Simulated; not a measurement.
# MgI2 (model structure) sheet: optical absorption

Wanted: the polarisability per area and the absorbance of a MgI2 (model structure) sheet. The structure is a model built here, which may or may not match a known phase.

Program: an electronic-structure code. Level of theory: DFT, PBE, plane-wave PAW, default files, scalar-relativistic, independent-particle optical response without local fields. Results are calculated unless marked as measured.

## 1. The starting structure

The cell holds 3 atoms: 2 I and 1 Mg. Cell: a = 4.323 Å, b = 4.323 Å, c = 30.600 Å, α = 90.0°, β = 90.0°, γ = 60.0°. All Cd replaced by Mg in a single layer of CdI2. Vacuum lies along c. The height across the vacuum is the one that the program set for its solve, not the one typed.

## 2. Relaxation

The structure was built or cut out here, so it is relaxed before any spectrum is computed.

This step: DFT, PBE, plane-wave PAW, default files, scalar-relativistic, relaxation.

File input.yaml:

```yaml
crystal:
  lattice:
    - [4.32305862, 0.0, 0.0]
    - [2.16152931, 3.74387859, 0.0]
    - [0.0, 0.0, 19.42214369]
  atoms:
    - { symbol: I, position: [0.66666667, 0.66666667, 0.41246465] }
    - { symbol: I, position: [0.33333333, 0.33333333, 0.58753535] }
    - { symbol: Mg, position: [0.0, 0.0, 0.49998571] }
  periodic: [true, true, false]
kpoints:
  mp_grid: { grid: [7, 7, 1] }
scf:
  occupations: { method: fermi_dirac, width: 0.05 }
hamiltonian:
  xc: pbe
  pseudopotentials: { kind: paw }
output:
  forces: true
  stress: true
relax:
  f_tol: 0.02
  max_steps: 50
  cell: {}
```

Started as:

```sh
> dft run input.yaml --threads 4 --pin off --max-ram 8192MiB --backend cpu --events-out ev --progress --plain --runs-dir out
```

Numbers of over 12 decimals in the logs are rounded to 6 here.

Output:

```text
Warning: crystal.periodic: the lattice vector that does not repeat stood 0.000° off the slab's normal, 19.422 Å along it as the deck builds it. The run solves the slab on a vector along the normal, 30.600 Å long, with every atom where it was (on the deck's vector they left 16.02 Å outside them, and the widest stretch free of ions among them is 1.70 Å). A fractional position that the run reports is one of the run's ce [...]
Warning: the atoms were moved onto the symmetric positions of the space group found under crystal.symmetry.tolerance 1.0e-5 (fractional; no operation is sought that the atoms, as they stand in a round, miss by more than twice it, and no atom is moved by as much as it), and the run uses the moved positions. Before a round's move an operation carried an atom to 3.70e-4 Å from where it should land, the largest such dist [...]
crystal.periodic: the lattice vector that does not repeat stood 0.000° off the slab's normal, 19.422 Å along it as the deck builds it. The run solves the slab on a vector along the normal, 30.600 Å long, with every atom where it was (on the deck's vector they left 16.02 Å outside them, and the widest stretch free of ions among them is 1.70 Å). A fractional position that the run reports is one of the run's cell, which [...]
Engine: dft, x86_64-unknown-linux-gnu
Pseudopotentials: kind: paw
Pseudopotential: I, paw, valence charge 17, recommended cutoff 420 eV (normal), I.paw
Pseudopotential: Mg, paw, valence charge 10, recommended cutoff 420 eV (normal), Mg.paw
Functional definition: PBE
  parameter kappa = 0.804
  parameter beta = 0.066725
  exchange = pbe_x(kappa = kappa, mu = beta*pi^2/3)
  correlation = pbe_c(beta = beta)
Crystal: 3 atoms, lattice volume = 495.269 Å³
Basis set: ecut = 420 eV, 9685 PW (Γ), exchange–correlation on 60×60×432 points (8 copies of the dense FFT grid, shifted against one another)
Bands: 27, of which v1, the nominal top of the filled ones, is band 22 counted from 1 (21 counted from 0)
Symmetry: 12 space group operations
Space group: P-3m1 (ITA 164), of the structure as read, at distance tolerance 7.9e-5 Å
k-points: 8 of 49
Non-local potential: I, projectors of the file, l = 0: 2, l = 1: 2, l = 2: 2, l = 3: 2
Non-local potential: Mg, projectors of the file, l = 0: 3, l = 1: 2, l = 2: 1
PAW form: soft (Blöchl's): semilocal exchange-correlation on the pseudo side does not see the compensation charge
PAW one-centre angular grid: I, 590 points (default); XC on 64 Gauss nodes
PAW one-centre angular grid: Mg, 110 points (default); XC on 64 Gauss nodes
Initial density: superposition of atomic densities (neutral atoms: chi_scale 0, normalization atom), corrected by the library's trained network
Initial wavefunctions: pseudopotential atomic-orbital guess
Functional: x = pbe(κ = 0.804, μ = 0.219515), c = pbe(β = 0.066725)
SCF iter   1: F=—  HF=-16952.771674 eV  |F-HF|=—  |Δ(HF+E_count)|=         —  Δρ=4.25e-4  dr2=2.47e-3  ethr=1.77e-3  ⟨swp⟩=16.4  Hψ=1705  notcnv=0
preconditioner: auto → Resta (q_TF=auto, 1.822 Å⁻¹)  ε∞=1.5  [insulator: Δε(μ)=3.643 eV  Ē_g=9.687 eV  σ=0.050 eV  W_gap=1.00  n_scr=58 (ndim 8)  ℏωp=6.7 eV  f_vac=0.761  D(μ)=0.00/eV (n_scr^D=0)  ε∞_Penn≈1.5  vacuum switching on, ρ_ref=6.8e-3 e/Å³]
SCF iter   2: F=—  HF=-16952.770129 eV  |F-HF|=—  |Δ(HF+E_count)|=   1.54e-3  Δρ=2.30e-4  dr2=3.78e-4  ethr=5.61e-6  ⟨swp⟩=4.0  Hψ=582  notcnv=0  defer=8
SCF iter   3: F=—  HF=-16952.770342 eV  |F-HF|=—  |Δ(HF+E_count)|=   2.13e-4  Δρ=7.51e-5  dr2=2.88e-5  ethr=8.60e-7  ⟨swp⟩=2.5  Hψ=333  notcnv=0  defer=8
SCF iter   4: F=—  HF=-16952.770467 eV  |F-HF|=—  |Δ(HF+E_count)|=   1.25e-4  Δρ=1.83e-5  dr2=1.73e-6  ethr=6.55e-8  ⟨swp⟩=3.2  Hψ=399  notcnv=0  defer=8
SCF iter   5: F=—  HF=-16952.770472 eV  |F-HF|=—  |Δ(HF+E_count)|=   4.79e-6  Δρ=3.28e-6  dr2=1.01e-7  ethr=3.94e-9  ⟨swp⟩=2.9  Hψ=356  notcnv=0  defer=8
SCF iter   6: F=-16952.770472 eV  HF=-16952.770472 eV  |F-HF|=9.01e-8  |Δ(HF+E_count)|=   2.37e-7  Δρ=1.03e-6  dr2=1.28e-8  ethr=2.27e-10  ⟨swp⟩=6.9  Hψ=779  notcnv=0
SCF 1 converged in 6 iterations: F = -16952.770472 eV  dr2 = 1.28e-8
  greatest PAW one-centre occupation: 1.000 electrons in one spin orbital (limit 2), on the Mg atom at site 2 (counted from 0), in its partial waves of l = 0
relax step   1: F+E_penalty+E_count = -16952.77047196 eV  Δ(F+E_penalty+E_count) = +0.000e0 eV  max|allowed force component| = 2.832e-1 eV/Å  Δτ_max = 0.0000 Å  P = -1.296 N/m  Ω = 495.269 Å³  fix = [c, alpha, beta]  reactions: c +0.000 N/m  (6 SCF iters, dr2 threshold 1.00e-7 eV, accepted)
Crystal: 3 atoms, lattice volume = 487.849 Å³
Basis set: ecut = 420 eV, 9505 PW (Γ), exchange–correlation on 60×60×432 points (8 copies of the dense FFT grid, shifted against one another)
Initial density: handed on by an earlier stage of this run
Initial wavefunctions: those handed on with the density
iter 1 solved again at ethr=2.84e-5 eV; its pass at ethr=3.10e-3 eV (dr2=1.25e-2 eV) is discarded
SCF iter   1: F=—  HF=-16952.802667 eV  |F-HF|=—  |Δ(HF+E_count)|=         —  Δρ=1.28e-3  dr2=1.26e-2  ethr=2.84e-5  ⟨swp⟩=2.8  Hψ=1523  notcnv=0
preconditioner: auto → Resta (q_TF=auto, 1.827 Å⁻¹)  ε∞=1.5  [insulator: Δε(μ)=3.765 eV  Ē_g=9.884 eV  σ=0.050 eV  W_gap=1.00  n_scr=58 (ndim 8)  ℏωp=6.7 eV  f_vac=0.767  D(μ)=0.00/eV (n_scr^D=0)  ε∞_Penn≈1.5  vacuum switching on, ρ_ref=7.1e-3 e/Å³]
SCF iter   2: F=—  HF=-16952.799911 eV  |F-HF|=—  |Δ(HF+E_count)|=   2.76e-3  Δρ=5.61e-4  dr2=1.64e-3  ethr=2.84e-5  ⟨swp⟩=4.0  Hψ=438  notcnv=0
SCF iter   3: F=—  HF=-16952.799617 eV  |F-HF|=—  |Δ(HF+E_count)|=   2.93e-4  Δρ=3.04e-4  dr2=2.85e-4  ethr=3.72e-6  ⟨swp⟩=3.8  Hψ=435  notcnv=0
SCF iter   4: F=—  HF=-16952.799693 eV  |F-HF|=—  |Δ(HF+E_count)|=   7.62e-5  Δρ=1.29e-4  dr2=5.97e-5  ethr=6.47e-7  ⟨swp⟩=1.4  Hψ=225  notcnv=0
SCF iter   5: F=—  HF=-16952.799691 eV  |F-HF|=—  |Δ(HF+E_count)|=   2.77e-6  Δρ=2.69e-5  dr2=2.41e-6  ethr=1.36e-7  ⟨swp⟩=2.2  Hψ=296  notcnv=0
SCF iter   6: F=-16952.799691 eV  HF=-16952.799691 eV  |F-HF|=1.62e-8  |Δ(HF+E_count)|=   2.76e-7  Δρ=3.42e-6  dr2=7.41e-8  ethr=6.82e-10  ⟨swp⟩=7.0  Hψ=932  notcnv=0
SCF 2 converged in 6 iterations: F = -16952.799691 eV  dr2 = 7.41e-8
relax step   2: F+E_penalty+E_count = -16952.79969094 eV  Δ(F+E_penalty+E_count) = -2.922e-2 eV  max|allowed force component| = 1.019e-1 eV/Å  Δτ_max = 0.0783 Å  P = -0.518 N/m  Ω = 487.849 Å³  energy of the carried Pulay correction = +1.274e-4 eV  fix = [c, alpha, beta]  reactions: c -0.000 N/m  (6 SCF iters, dr2 threshold 3.00e-7 eV, accepted)
Crystal: 3 atoms, lattice volume = 479.828 Å³
Basis set: ecut = 420 eV, 9361 PW (Γ), exchange–correlation on 60×60×432 points (8 copies of the dense FFT grid, shifted against one another)
iter 1 solved again at ethr=1.37e-6 eV; its pass at ethr=3.10e-3 eV (dr2=6.02e-4 eV) is discarded
SCF iter   1: F=—  HF=-16952.810763 eV  |F-HF|=—  |Δ(HF+E_count)|=         —  Δρ=4.01e-4  dr2=6.21e-4  ethr=1.37e-6  ⟨swp⟩=3.2  Hψ=1524  notcnv=0
preconditioner: auto → Resta (q_TF=auto, 1.832 Å⁻¹)  ε∞=1.5  [insulator: Δε(μ)=3.778 eV  Ē_g=9.903 eV  σ=0.050 eV  W_gap=1.00  n_scr=58 (ndim 8)  ℏωp=6.8 eV  f_vac=0.764  D(μ)=0.00/eV (n_scr^D=0)  ε∞_Penn≈1.5  vacuum switching on, ρ_ref=7.1e-3 e/Å³]
SCF iter   2: F=—  HF=-16952.810660 eV  |F-HF|=—  |Δ(HF+E_count)|=   1.03e-4  Δρ=2.02e-4  dr2=1.37e-4  ethr=1.37e-6  ⟨swp⟩=1.9  Hψ=247  notcnv=0
SCF iter   3: F=—  HF=-16952.810744 eV  |F-HF|=—  |Δ(HF+E_count)|=   8.42e-5  Δρ=3.69e-5  dr2=1.77e-5  ethr=3.12e-7  ⟨swp⟩=3.1  Hψ=306  notcnv=0
SCF iter   4: F=—  HF=-16952.810741 eV  |F-HF|=—  |Δ(HF+E_count)|=   3.36e-6  Δρ=1.29e-5  dr2=1.17e-6  ethr=4.02e-8  ⟨swp⟩=4.0  Hψ=487  notcnv=0
SCF iter   5: F=-16952.810741 eV  HF=-16952.810741 eV  |F-HF|=2.40e-8  |Δ(HF+E_count)|=   1.73e-7  Δρ=2.70e-6  dr2=3.51e-8  ethr=6.82e-10  ⟨swp⟩=6.9  Hψ=899  notcnv=0
SCF 3 converged in 5 iterations: F = -16952.810741 eV  dr2 = 3.51e-8
relax step   3: F+E_penalty+E_count = -16952.81074104 eV  Δ(F+E_penalty+E_count) = -1.105e-2 eV  max|allowed force component| = 3.298e-2 eV/Å  Δτ_max = 0.0274 Å  P = -0.360 N/m  Ω = 479.828 Å³  energy of the carried Pulay correction = +2.672e-4 eV  fix = [c, alpha, beta]  reactions: c -0.000 N/m  (5 SCF iters, dr2 threshold 3.00e-7 eV, accepted)
[...]
relax step   4: F+E_penalty+E_count = -16952.81590821 eV  Δ(F+E_penalty+E_count) = -5.167e-3 eV  max|allowed force component| = 1.952e-3 eV/Å  Δτ_max = 0.0263 Å  P = +0.038 N/m  Ω = 467.660 Å³  energy of the carried Pulay correction = +4.838e-4 eV  fix = [c, alpha, beta]  reactions: c +0.000 N/m  (5 SCF iters, dr2 threshold 1.80e-7 eV, accepted)
Initial wavefunctions: pseudopotential atomic-orbital guess (no wavefunctions were taken with the density)
iter 1 solved again at ethr=1.28e-6 eV; its pass at ethr=3.10e-3 eV (dr2=5.64e-4 eV) is discarded
SCF iter   1: F=—  HF=-16952.815445 eV  |F-HF|=—  |Δ(HF+E_count)|=         —  Δρ=1.75e-5  dr2=3.17e-7  ethr=1.28e-6  ⟨swp⟩=4.8  Hψ=2365  notcnv=0
eigensolver tolerance schedule: the retry pair's looser diagonalisation over-reported the residual by 1777.55 of it (diagonalisation noise at 2.77 of the residual, at the tolerance the schedule requests for it); recorded, not acted on — ethr = c·dr2/N_el stays at c = 1.0e-1
preconditioner: auto → Resta (q_TF=auto, 1.840 Å⁻¹)  ε∞=1.5  [insulator: Δε(μ)=3.737 eV  Ē_g=9.933 eV  σ=0.050 eV  W_gap=1.00  n_scr=58 (ndim 8)  ℏωp=6.9 eV  f_vac=0.762  D(μ)=0.00/eV (n_scr^D=0)  ε∞_Penn≈1.5  vacuum switching on, ρ_ref=7.2e-3 e/Å³]
SCF iter   2: F=—  HF=-16952.815384 eV  |F-HF|=—  |Δ(HF+E_count)|=   6.00e-5  Δρ=7.46e-6  dr2=4.35e-8  ethr=7.20e-10  ⟨swp⟩=4.4  Hψ=523  notcnv=0
SCF iter   3: F=—  HF=-16952.815385 eV  |F-HF|=—  |Δ(HF+E_count)|=   8.38e-8  Δρ=1.74e-6  dr2=6.18e-9  ethr=9.89e-11  ⟨swp⟩=2.8  Hψ=431  notcnv=0
SCF iter   4: F=—  HF=-16952.815385 eV  |F-HF|=—  |Δ(HF+E_count)|=   5.09e-9  Δρ=4.38e-7  dr2=1.56e-9  ethr=1.41e-11  ⟨swp⟩=4.0  Hψ=466  notcnv=0
SCF iter   5: F=—  HF=-16952.815385 eV  |F-HF|=—  |Δ(HF+E_count)|=  6.18e-11  Δρ=8.58e-8  dr2=3.77e-11  ethr=3.54e-12  ⟨swp⟩=3.9  Hψ=455  notcnv=0
SCF iter   6: F=-16952.815385 eV  HF=-16952.815385 eV  |F-HF|=4.73e-11  |Δ(HF+E_count)|=  4.00e-11  Δρ=3.17e-8  dr2=2.97e-12  ethr=1.00e-12  ⟨swp⟩=9.1  Hψ=1073  notcnv=0
SCF 5 converged in 6 iterations: F = -16952.815385 eV  dr2 = 2.97e-12
relax step   5: F+E_penalty+E_count = -16952.81538458 eV  Δ(F+E_penalty+E_count) = +5.236e-4 eV  max|allowed force component| = 1.910e-3 eV/Å  Δτ_max = 0.0000 Å  P = +0.038 N/m  Ω = 467.660 Å³  fix = [c, alpha, beta]  reactions: c +0.000 N/m  stress off target by 3.84e-2 N/m on what of the cell is left free  SCF on the basis re-selected at this cell (its energy is not comparable with the rows above)  (6 SCF iters)
basis re-selected at this cell: Δ(F+E_penalty+E_count) = +5.236e-4 eV, ΔP = +0.001 N/m vs the last step (what re-selecting the basis moved, of the pressure what is left beyond the Pulay correction that the steps carried, after the strain that the cell walked since its last selection, with what the two solves' SCF thresholds leave and, on support functions, any second-order correction that the steps lacked; it is no m [...]
SCF converged after 6 iterations
Free energy (F): -16952.815385 eV
Harris-Foulkes:  -16952.815385 eV  (|F-HF|=4.73e-11)
Internal energy: -16952.815385 eV  (E = F + TS)
E sigma→0 (E₀):  -16952.815385 eV
Fermi energy:    -4.600146 eV
--- Per-component energies (eV) ---
  E_band       = -1617.196791
  E_kinetic    = 453.055756
  E_local      = -72704.567917  (includes V_loc(G=0)·N_el)
  E_nonlocal   = -85.664488
  E_hartree    = 35939.035741
  E_xc         = -284.733654
  E_vxc        = -294.084942  (∫ρ·V_xc dr)
  E_paw        = -9926.403445  (= ΣΔE_a)
  E_vpaw       = -864.006620  (= ΣTr[D̂ρ^β])
  E_aug_tail   = -0.000016  (compensation charges beyond the density's cutoff)
  E_ewald      = 29656.462638
  E_smearing   = -0.000000  (= −TS)
  E_closure    = 0.000000  (closes the sum)
  Σ components = -16952.815385   (vs F -16952.815385, Δ=0.00e0)
--- Forces (eV/Å), atoms counted from 1 ---
  atom   1  I     -0.00000000    -0.00000000     0.00191017
  atom   2  I     -0.00000000     0.00000000    -0.00191017
  atom   3  Mg     0.00000000     0.00000000     0.00000000
  max |Σ_I F_I| component: 2.31e-18 eV/Å
--- 2D stress c σ (N/m, compression-positive) ---
        0.038399       0.000000       0.000000
        0.000000       0.038399      -0.000000
        0.000000      -0.000000       0.000000
  P = ½ c Tr σ = 0.0384 N/m
--- Relaxed structure (4 steps of the walk, 4 accepted, 1 SCFs on fresh bases) ---
  F+E_penalty+E_count = -16952.81538458 eV   max|allowed force component| = 1.910e-3 eV/Å   (the final SCF, on the basis selected at the relaxed cell)
  cell:  # Å, volume = 467.6599 Å³
    - [4.200834, 0.0, 0]
    - [2.100417, 3.638029, 0]
    - [0, 0, 30.600497]
  atoms:
    - { symbol: I, position: [0.666667, 0.666667, 0.262592] }
    - { symbol: I, position: [0.333333, 0.333333, 0.372102] }
    - { symbol: Mg, position: [0, 0, 0.317347] }
```

Run time: 3.4 s. Hardware: 4 threads of AMD EPYC 9R45, shared host; peak memory 0.83 GiB; 12 s of CPU time.

With the open boundary the program solves in a cell lengthened to 30.6 Å along the normal; volumes below are of that cell.

Step by step:

| step | energy less that of the first step (eV) | largest force component (eV/Å) | volume (Å³) |
| --- | --- | --- | --- |
| 1 | 0.0000 | 0.2832 | 495.27 |
| 2 | -0.0292 | 0.1019 | 487.85 |
| 3 | -0.0403 | 0.0330 | 479.83 |
| 4 | -0.0454 | 0.0020 | 467.66 |
| 5* | -0.0449 | 0.0019 | 467.66 |

Relaxation steps marked * repeat the geometry before them on a plane-wave basis chosen anew for their cell, so energy and pressure can jump there.

The run keeps the 12 symmetry operations that it works with, so distortions that break them were not tested.

```csv
cell as run,before,after,change
a (Å),4.323,4.201,-2.8 %
b (Å),4.323,4.201,-2.8 %
```

The atoms that moved most (Å, along periodic axes as changes of fractional coordinates times the final cell, across vacuum about the mean position):

```csv
atom,dx,dy,dz,length
I1,0.000,0.000,0.025,0.025
I2,0.000,0.000,-0.025,0.025
```

The relaxed structure:

```xyz
3
Lattice="4.2008 0.0000 0.0000 2.1004 3.6380 0.0000 0.0000 0.0000 30.6005" Properties=species:S:1:pos:R:3
I     4.2008    2.4254    8.0355
I     2.1004    1.2127   11.3865
Mg    0.0000    0.0000    9.7110
```

The relaxation ends with a largest force component of 0.0019 eV/Å.

## 3. Ground state and bands

The self-consistent density comes first; it also tells whether there is a gap, which decides the occupations and the need for a Drude term.

This step: DFT, PBE, plane-wave PAW, default files, scalar-relativistic, ground state.

The cell differs from the one that the last finished run ended in (c 30.600 → 18.350 Å).

File input.yaml:

```yaml
crystal:
  lattice:
    - [4.2008339643, 0.0, 0.0]
    - [2.1004169821, 3.6380289301, 0.0]
    - [0.0, 0.0, 18.35]
  atoms:
    - { symbol: I, position: [0.6666666667, 0.6666666667, 0.4086909954] }
    - { symbol: I, position: [0.3333333333, 0.3333333333, 0.5913090046] }
    - { symbol: Mg, position: [0.0, 0.0, 0.5] }
kpoints:
  mp_grid: { grid: [7, 7, 1] }
  band_path:
    path:
      - [0.0, 0.0, 0.0]
      - [0.0, -0.5, 0.0]
      - [0.33333333, -0.33333333, 0.0]
      - [0.0, 0.0, 0.0]
    npoints: 20
scf:
  occupations: { method: fermi_dirac, width: 0.05 }
  n_extra_bands: 7
hamiltonian:
  xc: pbe
  pseudopotentials: { kind: paw }
output:
  forces: true
  stress: true
  populations: true
  write_bands: true
```

Output:

```text
[...]
Crystal: 3 atoms, lattice volume = 280.439 Å³
Basis set: ecut = 420 eV, 5407 PW (Γ), exchange–correlation on 60×60×250 points (8 copies of the dense FFT grid, shifted against one another)
Bands: 29, of which v1, the nominal top of the filled ones, is band 22 counted from 1 (21 counted from 0)
Symmetry: 12 space group operations
[...]
k-points: 8 of 49
[...]
SCF iter   1: F=—  HF=-16952.813669 eV  |F-HF|=—  |Δ(HF+E_count)|=         —  Δρ=5.23e-4  dr2=6.92e-4  ethr=1.77e-3  ⟨swp⟩=10.5  Hψ=1371  notcnv=0  defer=1
[...]
SCF iter   9: F=-16952.815388 eV  HF=-16952.815388 eV  |F-HF|=1.85e-8  |Δ(HF+E_count)|=   7.79e-8  Δρ=1.26e-6  dr2=2.26e-8  ethr=2.27e-10  ⟨swp⟩=12.0  Hψ=1151  notcnv=0
SCF 1 converged in 9 iterations: F = -16952.815388 eV  dr2 = 2.26e-8
[...]
NSCF: frozen V_eff on 61 k-points
SCF converged after 9 iterations
Free energy (F): -16952.815388 eV
[...]
Internal energy: -16952.815388 eV  (E = F + TS)
E sigma→0 (E₀):  -16952.815388 eV
Fermi energy:    -0.494044 eV
[...]
--- Forces (eV/Å), atoms counted from 1 ---
  atom   1  I      0.00000000    -0.00000000     0.00186642
  atom   2  I     -0.00000000     0.00000000    -0.00186642
  atom   3  Mg    -0.00000000    -0.00000000     0.00000000
  max |Σ_I F_I| component: 1.16e-18 eV/Å
--- Stress (GPa, compression-positive) ---
        0.020990       0.000000      -0.000000
        0.000000       0.020990       0.000000
       -0.000000       0.000000      -0.003659
  P = ⅓ Tr σ = 0.0128 GPa (0.128 kbar)
--- Band table (eV; the first three rows and the last of 8) ---
  k-point 0: bands = [... 18 lower, -2.6222, -2.6222, -2.3542, -2.3542, 1.6404, 2.5559, 3.7106, 3.7838, ... 3 higher]
  k-point 1: bands = [... 18 lower, -2.9416, -2.8403, -2.7993, -2.4048, 2.1920, 3.1222, 3.6612, 3.8459, ... 3 higher]
  k-point 2: bands = [... 18 lower, -3.6711, -3.2037, -2.8302, -2.5879, 1.9556, 3.1926, 3.8061, 4.4785, ... 3 higher]
  k-point 7: bands = [... 18 lower, -4.5001, -3.9560, -3.1872, -2.9087, 2.1007, 3.9278, 4.3746, 5.2440, ... 3 higher]
--- Löwdin populations: 3 sites ---
  site symbol       q [e]
     0      I     17.5705
     1      I     17.5705
     2     Mg      8.6360
  spilling = 0.005069 (of n_electrons = 44.000000)
```

It took 1.5 s on 4 threads; peak memory 0.69 GiB; 5.1 s of CPU time.

This step gave:

```
free energy                  : -16952.8154 eV
Fermi energy                 : -0.4940 eV
gap by band count            : 3.738 eV
electrons                    : 44
symmetry operations          : 12
gap on the k-mesh            : 3.738 eV
gap on the path              : 3.655 eV
least direct gap on the path : 3.995 eV
```

There is a gap, 3.65 eV on the path, so no carriers' term is needed.

The electronic bands at the labelled points (eV, zero at the Fermi level; v1 is the highest filled band, c1 the lowest empty one):

```
  point     v4     v3     v2     v1    c1    c2    c3    c4
      Γ  -2.13  -2.13  -1.86  -1.86  2.13  3.05  4.21  4.28
halfway  -3.05  -2.62  -2.33  -2.04  2.62  3.67  4.33  4.81
      M  -3.13  -2.98  -2.49  -2.27  1.79  3.64  3.92  4.81
halfway  -3.60  -3.24  -2.60  -2.43  2.33  4.41  4.48  4.93
      K  -4.17  -3.67  -2.55  -2.55  2.58  4.65  4.65  6.09
halfway  -3.42  -2.60  -2.52  -2.22  2.88  4.19  4.29  4.85
      Γ  -2.13  -2.13  -1.86  -1.86  2.13  3.05  4.21  4.28
```

(Part 1 of 2 ends here.)

[Logs are printed without paths, hosts, clocks, repeated set-up lines and the standing remarks that a program may print on its own settings, such as how far it seeks lower states.]

[Hosts, paths, dates, database ids (printed as entryN), source tags and the programs' standing remarks are cut or masked in the printed files.]
